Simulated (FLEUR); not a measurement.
## Mn3ZnC: which magnetic order is lowest

A self-consistent run ends on one state, which hangs on the start. Several orders of Mn3ZnC are started in FLEUR and their energies compared.

Main program and level: FLEUR MaX-R8.1; PBEsol; all-electron FLAPW, Dirac cores, scalar-relativistic bands.

### 1. Set-up

It takes space group Pm-3m (No. 221, cubic). The conventional cell has a = 3.876 Å, b = 3.876 Å, c = 3.876 Å, α = 90.00°, β = 90.00°, γ = 90.00°. Mn has 2 C at 1.94 Å and 8 Mn at 2.74 Å and 4 Zn at 2.74 Å nearest. Nearest to Zn lie 12 Mn at 2.74 Å. Nearest to C lie 6 Mn at 1.94 Å. Farther neighbours are not listed.

As a file:

```cif
data_structure
_symmetry_space_group_name_H-M 'P 1'
_symmetry_Int_Tables_number 1
_cell_length_a 3.8755
_cell_length_b 3.8755
_cell_length_c 3.8755
_cell_angle_alpha 90.000
_cell_angle_beta 90.000
_cell_angle_gamma 90.000
_cell_volume 58.21
loop_
_atom_site_label
_atom_site_type_symbol
_atom_site_fract_x
_atom_site_fract_y
_atom_site_fract_z
_atom_site_occupancy
Mn1 Mn 0.00000 0.50000 0.50000 1
Mn2 Mn 0.50000 0.50000 0.00000 1
Mn3 Mn 0.50000 0.00000 0.50000 1
Zn4 Zn 0.00000 0.00000 0.00000 1
C5 C 0.50000 0.50000 0.50000 1
```

The cell comes from a database of computed structures and need not be the stable phase.

### 2. Order 1, typed as ferro +++

The parallel start comes first: it shows whether parallel moments hold.

inpgen writes inp.xml from crystal.txt; cutoffs, mixing, functional, smearing and local orbitals are then set in the file. The k list default-1 (kpts.xml, not shown) is a Γ-centred 8×8×8 mesh; where the ranks do not divide the number of points, some are split in two of half the weight.

Contents of inp.xml:

```
<?xml version="1.0" encoding="UTF-8" standalone="no"?>
<fleurInput fleurInputVersion="0.39">
   <comment>
      Mn3ZnC
   </comment>
   <calculationSetup>
      <cutoffs Kmax="4.4" Gmax="13.2" GmaxXC="13.2" numbands="0"/>
      <scfLoop itmax="90" minDistance="0.00002" maxIterBroyd="15" imix="Anderson" alpha="0.05" precondParam="0.0" spinf="2.0" sdNocoIR="T"/>
      <coreElectrons ctail="T" frcor="F" kcrel="0" coretail_lmax="0"/>
      <xcFunctional name="PBEs" relativisticCorrections="F"/>
      <magnetism jspins="2"/>
      <soc l_soc="F" theta="0.0" phi="0.0" spav="F"/>
      <expertModes spex="0" secvar="F"/>
      <geometryOptimization l_f="F" forcealpha="1.0" forcemix="BFGS" epsdisp="0.00001" epsforce="0.00001"/>
      <ldaU l_linMix="F" mixParam="0.05" spinf="1.0"/>
   </calculationSetup>
   <cell>
      <bzIntegration valenceElectrons="61.0" mode="hist" fermiSmearingEnergy="0.00110248">
         <kPointListSelection listName="default-1"/>
         <xi:include xmlns:xi="http://www.w3.org/2001/XInclude" href="kpts.xml"> </xi:include>
      </bzIntegration>
      <xi:include xmlns:xi="http://www.w3.org/2001/XInclude" href="sym.xml"> </xi:include>
      <bulkLattice scale="1.0">
         <bravaisMatrix>
            <row-1>    7.3237035157539099     0.0000000000000000     0.0000000000000000</row-1>
            <row-2>    0.0000000000000000     7.3237035157539099     0.0000000000000000</row-2>
            <row-3>    0.0000000000000000     0.0000000000000000     7.3237035157539099</row-3>
         </bravaisMatrix>
      </bulkLattice>
   </cell>
   <atomSpecies>
      <species name="Manganese 3.501" element="Mn" atomicNumber="25">
         <mtSphere radius="2.28" gridPoints="753" logIncrement="0.016"/>
         <atomicCutoffs lmax="8" lnonsphr="6"/>
         <electronConfig flipSpins="F">
            <coreConfig>(1s1/2) (2s1/2) (2p1/2) (2p3/2)</coreConfig>
            <valenceConfig>(3s1/2) (3p1/2) (3p3/2) (4s1/2) (3d3/2) (3d5/2)</valenceConfig>
            <stateOccupation state="(3d3/2)" spinUp="1.2505" spinDown="0.7495"/>
            <stateOccupation state="(3d5/2)" spinUp="3.0" spinDown="0.0"/>
         </electronConfig>
         <energyParameters s="4" p="4" d="3" f="4"/>
         <lo type="SCLO" l="0" n="3" eDeriv="0"/>
         <lo type="SCLO" l="1" n="3" eDeriv="0"/>
      </species>
      <species name="Zinc (Zn)" element="Zn" atomicNumber="30">
         <mtSphere radius="2.77" gridPoints="915" logIncrement="0.014"/>
         <atomicCutoffs lmax="10" lnonsphr="8"/>
         <electronConfig flipSpins="F">
            <coreConfig>(1s1/2) (2s1/2) (2p1/2) (2p3/2) (3s1/2) (3p1/2) (3p3/2)</coreConfig>
            <valenceConfig>(4s1/2) (3d3/2) (3d5/2)</valenceConfig>
         </electronConfig>
         <energyParameters s="4" p="4" d="3" f="4"/>
      </species>
      <species name="Carbon (C)" element="C" atomicNumber="6">
         <mtSphere radius="1.29" gridPoints="427" logIncrement="0.024"/>
         <atomicCutoffs lmax="6" lnonsphr="4"/>
         <electronConfig flipSpins="F">
            <coreConfig>(1s1/2)</coreConfig>
            <valenceConfig>(2s1/2) (2p1/2) (2p3/2)</valenceConfig>
            <stateOccupation state="(2p1/2)" spinUp="0.333333" spinDown="0.333333"/>
            <stateOccupation state="(2p3/2)" spinUp="0.666667" spinDown="0.666667"/>
         </electronConfig>
         <energyParameters s="2" p="2" d="3" f="4"/>
      </species>
   </atomSpecies>
   <atomGroups>
      <atomGroup species="Manganese 3.501">
         <relPos label="                   1">.0000000000 1.000/2.000 1.000/2.000</relPos>
         <relPos label="                   2">1.000/2.000 1.000/2.000 .0000000000</relPos>
         <relPos label="                   3">1.000/2.000 .0000000000 1.000/2.000</relPos>
         <force calculate="T" relaxXYZ="TTT"/>
      </atomGroup>
      <atomGroup species="Zinc (Zn)">
         <relPos label="                   4">.0000000000 .0000000000 .0000000000</relPos>
         <force calculate="T" relaxXYZ="TTT"/>
      </atomGroup>
      <atomGroup species="Carbon (C)">
         <relPos label="                   5">1.000/2.000 1.000/2.000 1.000/2.000</relPos>
         <force calculate="T" relaxXYZ="TTT"/>
      </atomGroup>
   </atomGroups>
   <output dos="F" band="F" slice="F">
      <bandDOS minEnergy="-.5*Htr" maxEnergy="0.5*Htr" sigma="0.015" storeEVData="T"/>
      <plotting iplot="0" polar="F">
         <plot TwoD="T" vec1="  1.0  0.0  0.0" vec2="  0.0  1.0  0.0" vec3="  0.0  0.0  1.0" zero="  0.0  0.0  0.0" file="plot"/>
      </plotting>
      <moessbauerParams electricFieldGradient="F" isomerShift="F" coreHyperfine="F" valenceHyperfine="F"/>
   </output>
</fleurInput>
```

Contents of crystal.txt:

```
Mn3ZnC
&input film=F cartesian=F /
3.87553700000  0.00000000000  0.00000000000
0.00000000000  3.87553700000  0.00000000000
0.00000000000  0.00000000000  3.87553700000
1.8897261246
1.0 1.0 1.0

5
25 0.00000000000  0.50000000000  0.50000000000 : 3.501
25 0.50000000000  0.50000000000  0.00000000000 : 3.501
25 0.50000000000  0.00000000000  0.50000000000 : 3.501
30 0.00000000000  0.00000000000  0.00000000000
6 0.50000000000  0.50000000000  0.50000000000

&kpt div1=8 div2=8 div3=8 gamma=T /
```

Launch:

```sh
$ OMP_NUM_THREADS=1 inpgen -f crystal.txt > inpgen.log  # inp.xml is then edited as shown
$ OMP_NUM_THREADS=1 mpirun -n 4 fleur_MPI > fleur.log
```

Output:

```text
Welcome to FLEUR        (www.flapw.de)
      MaX-Release 8.1          (www.max-centre.eu)

 ========== k-point set info ==========
 Selected k-point list: default-1
 k-point list type: mesh
 0 x 0 x 0
 Number of k points: 36

 ------------Calculation Setup---------------------------
 Number of MPI-tasks      :            4
 Number of PE/node        :            4
 Number of OMP-threads    :            1
 k-points in parallel     :            4
 pe's per k-point         :            1
 No of k-point loops      :            9
 Eigenvalue solver        :       lapack
 Number of basis functions:          617
 Approximate size of matrices (H+S) per k-point:         0.006 GB
 --------------------------------------------------------
 Iteration:     1   Distance:      26.72148321 me/bohr^3
 Iteration:     2   Distance:      20.71260349 me/bohr^3
 Iteration:     3   Distance:      11.60178953 me/bohr^3
 Iteration:     4   Distance:      12.27627011 me/bohr^3
 Iteration:     5   Distance:      12.34655141 me/bohr^3
 Iteration:     6   Distance:       7.13049303 me/bohr^3
 Iteration:     7   Distance:       5.24514265 me/bohr^3
 Iteration:     8   Distance:       4.75045124 me/bohr^3
 Iteration:     9   Distance:       3.52623102 me/bohr^3
 Iteration:    10   Distance:       3.13539014 me/bohr^3
 Iteration:    11   Distance:       1.36605624 me/bohr^3
 Iteration:    12   Distance:       0.84664639 me/bohr^3
 Iteration:    13   Distance:       0.19621799 me/bohr^3
 Iteration:    14   Distance:       0.18451214 me/bohr^3
 Iteration:    15   Distance:       0.04024474 me/bohr^3
 Iteration:    16   Distance:       0.03846482 me/bohr^3
 Iteration:    17   Distance:       0.01779639 me/bohr^3
 Iteration:    18   Distance:       0.00463084 me/bohr^3
 Iteration:    19   Distance:       0.00195756 me/bohr^3
 Iteration:    20   Distance:       0.00103558 me/bohr^3
 Iteration:    21   Distance:       0.00057353 me/bohr^3
 Iteration:    22   Distance:       0.00035722 me/bohr^3
 Iteration:    23   Distance:       0.00012870 me/bohr^3
 Iteration:    24   Distance:       0.00002916 me/bohr^3
 Iteration:    25   Distance:       0.00002784 me/bohr^3
 Iteration:    26   Distance:       0.00000429 me/bohr^3

 ********************************************************************
 Run finished successfully
 Stop message:
   all done
 ********************************************************************

--- out.xml (last complete iteration) ---
<iteration numberForCurrentRun="   26" overallNumber="   26">
         [... left out ...]
         <bandgap value="0.0074850427" units="eV"/>
         <sumValenceSingleParticleEnergies value="-30.8367292719" units="Htr"/>
         <FermiEnergy value="0.3949661972" units="Htr"/>
         <valenceDensity>
            <mtCharges spin="1">
               <mtCharge atomType="1" total="8.0838933" s="1.1515062" p="3.1824345" d="3.7256692" f="0.0185276"/>
               <mtCharge atomType="2" total="5.9115662" s="0.4240339" p="0.4265031" d="5.0128361" f="0.0329336"/>
               <mtCharge atomType="3" total="0.8473100" s="0.3122326" p="0.5250062" d="0.0090733" f="0.0008753"/>
            </mtCharges>
            <mtCharges spin="2">
               <mtCharge atomType="1" total="5.7110942" s="1.1449431" p="3.1809201" d="1.3601871" f="0.0190419"/>
               <mtCharge atomType="2" total="6.0198136" s="0.4798027" p="0.5546833" d="4.9604110" f="0.0181230"/>
               <mtCharge atomType="3" total="0.9671467" s="0.3274031" p="0.6327603" d="0.0065244" f="0.0004061"/>
            </mtCharges>
            <spinDependentCharge spin="1" total="33.9782066" interstitial="2.9676506" mtSpheres="31.0105560"/>
            <spinDependentCharge spin="2" total="27.0217934" interstitial="2.9015506" mtSpheres="24.1202429"/>
            <totalCharge value="60.9999999999"/>
         </valenceDensity>
         [... left out ...]
         <allElectronCharges>
            <spinDependentCharge spin="1" total="58.9782065" interstitial="2.9679227" mtSpheres="56.0102839"/>
            <spinDependentCharge spin="2" total="52.0217934" interstitial="2.9018264" mtSpheres="49.1199671"/>
            <totalCharge value="110.9999999813"/>
         </allElectronCharges>
         <magneticMomentsInMTSpheres units="muBohr">
            <globalMagMoment atomType="1" vec="0.00000   0.00000   2.37280"/>
            <localMagMoment atomType="1" vec="0.00000   0.00000   2.37280"/>
            <globalMagMoment atomType="2" vec="0.00000   0.00000  -0.10824"/>
            <localMagMoment atomType="2" vec="0.00000   0.00000  -0.10824"/>
            <globalMagMoment atomType="3" vec="0.00000   0.00000  -0.11984"/>
            <localMagMoment atomType="3" vec="0.00000   0.00000  -0.11984"/>
         </magneticMomentsInMTSpheres>
         <moessbauerParams unitsHFF="kG" unitsIS="e/bohr^3" unitsEFG="Htr/bohr^2">
         </moessbauerParams>
         <totalEnergy value="    -5305.3262221067" units="Htr">
            <sumOfEigenvalues value="    -3050.4683870463">
               <coreElectrons value="-3019.6316577744"/>
               <valenceElectrons value="-30.8367292719"/>
            </sumOfEigenvalues>
            <densityCoulombPotentialIntegral value="-8131.8185688292"/>
            <densityEffectivePotentialIntegral value="-8431.8143253756"/>
            <chargeDenXCDenIntegral value="-229.0628449064"/>
            <FockExchangeEnergyValence value="0.0000000000"/>
            <FockExchangeEnergyCore value="0.0000000000"/>
            <atomTypeDependentContributions atomType="1">
               <electronNucleiInteractionDifferentMTs value="4140.2487725046"/>
               <MadelungTerm value="-32.3017618085"/>
            </atomTypeDependentContributions>
            <atomTypeDependentContributions atomType="2">
               <electronNucleiInteractionDifferentMTs value="2166.4526245596"/>
               <MadelungTerm value="-6.8935233573"/>
            </atomTypeDependentContributions>
            <atomTypeDependentContributions atomType="3">
               <electronNucleiInteractionDifferentMTs value="40.9226849546"/>
               <MadelungTerm value="-4.8806639302"/>
            </atomTypeDependentContributions>
            <tkbTimesEntropy value="0.0002119736"/>
            <freeEnergy value="-5305.3264340803"/>
            <extrapolationTo0K value="-5305.3263280935"/>
         </totalEnergy>
         <densityConvergence units="me/bohr^3">
            <chargeDensity spin="1" distance="0.0000019312"/>
            <chargeDensity spin="2" distance="0.0000035917"/>
            <overallChargeDensity distance="0.0000038497"/>
            <spinDensity distance="0.0000042942"/>
         </densityConvergence>
      </iteration>
```

It took 3.3 min on 4 MPI ranks of Arm Neoverse N1, shared host; peak memory 0.3 GiB; 11 min of CPU time.

Spin moment in the muffin-tin sphere by atom:

```
atom  spin moment in the muffin-tin sphere (μB)
 Mn1                                       2.37
 Mn2                                       2.37
 Mn3                                       2.37
 Zn4                                      -0.11
  C5                                      -0.12
```

Numbers from this step:

| Quantity | Value |
| --- | --- |
| free energy | -144365.2868 eV |
| program's band gap on this mesh (in a metal only a level spacing) | 0.007485 eV |
| magnetization | 6.956 μB |
| final state | ferromagnetic, with opposed induced moments |

After 26 cycles the largest moment stands at 2.37 μB.

(Continued in part 2 of 2.)

[Logs and program files are shortened in this print: banners, set-up blocks, solver, clock and traceback lines can be left out without a mark of their own.]

[Logs are printed without paths, hosts, clocks, repeated set-up lines and the standing remarks that a program may print on its own settings, such as how far it seeks lower states.]

[Hosts, paths, dates, database ids (printed as entryN), source tags and the programs' standing remarks are cut or masked in the printed files.]

[Where a cell is said to come from a database of computed structures, the database is the Materials Project.]
